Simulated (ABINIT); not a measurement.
MoS2 (P6_3/mmc), treated twice.

The database entry behind the starting cell differs from later determinations by our own check (about 0.3 % long), so it need not match the best structure at ambient conditions.

```xyz
6
Lattice="3.1690 0.0000 0.0000 -1.5845 2.7444 0.0000 0.0000 0.0000 12.3240" Properties=species:S:1:pos:R:3 pbc="T T T"
Mo    0.0000    1.8296    3.0810
Mo    1.5845    0.9148    9.2430
S     0.0000    1.8296    7.6779
S     1.5845    0.9148    1.5159
S     0.0000    1.8296   10.8081
S     1.5845    0.9148    4.6461
```

The cell and positions come from the Crystallography Open Database and are kept as given unless a step says otherwise.

The first (ABINIT, G0W0 on PBE, norm-conserving files, 6×6×1 mesh, 254 bands, screening to 152.4 eV, Godby-Needs plasmon pole) moved the gap on the mesh from 0.89 eV to 1.21 eV.

What gap does the second give (ABINIT, G0W0 on PBE, norm-conserving files, 6×6×1 mesh, 254 bands, screening to 152.4 eV, Engel-Farid plasmon pole)?

1.25 eV, that is +0.03 eV from the first. These two treatments agree here; that need not hold for other pole counts or grids.

In the G0W0 run levels were corrected at 3 k points alone, so a gap called «on the mesh» is the least over those, and an edge elsewhere would be missed.

The 6×6×1 mesh is coarse for this cell, which bears on the long-range parts of exchange and screening.

Measured cost of this study's runs, whether or not they are used above (ABINIT, PBE, MoS2, 6 atoms, k-mesh 6×6×1, cutoff 36 Ha), all on 8 MPI ranks of Arm Neoverse V2, shared host:

| run | bands | screening cutoff | frequencies | runs | wall time |
| --- | --- | --- | --- | --- | --- |
| states at fixed density | 278 | – | – | 1 | 1.8 min |
| screening | 254 | 5.6 Ha | plasmon pole | 1 | 2.1 min |
| G0W0 self-energy | 254 | 5.6 Ha | plasmon pole | 2 | 21 to 45 s each |

Each time is that of one step. Some steps read the files of earlier runs, which need not all be listed here.

[Paths, hosts, dates, memory and timing lines, banners, echoed tables and standing remarks are left out of the program output.]

[Logs are printed without paths, hosts, clocks, repeated set-up lines and the standing remarks that a program may print on its own settings, such as how far it seeks lower states.]

[Runs of the session that timed out or met a known fault of the program may be left out.]

[Hosts, paths, dates, database ids (printed as entryN), source tags and the programs' standing remarks are cut or masked in the printed files.]

[G0W0 gaps are taken among the corrected bands and points alone; a level outside them can change the order at an edge.]

[Where the unnamed code stands beside ABINIT at settings called matched, ABINIT's density can come from a denser mesh and the files from another edition; pairs whose starting gaps differed by over 0.03 eV were left out, so agreement reads better than it is.]
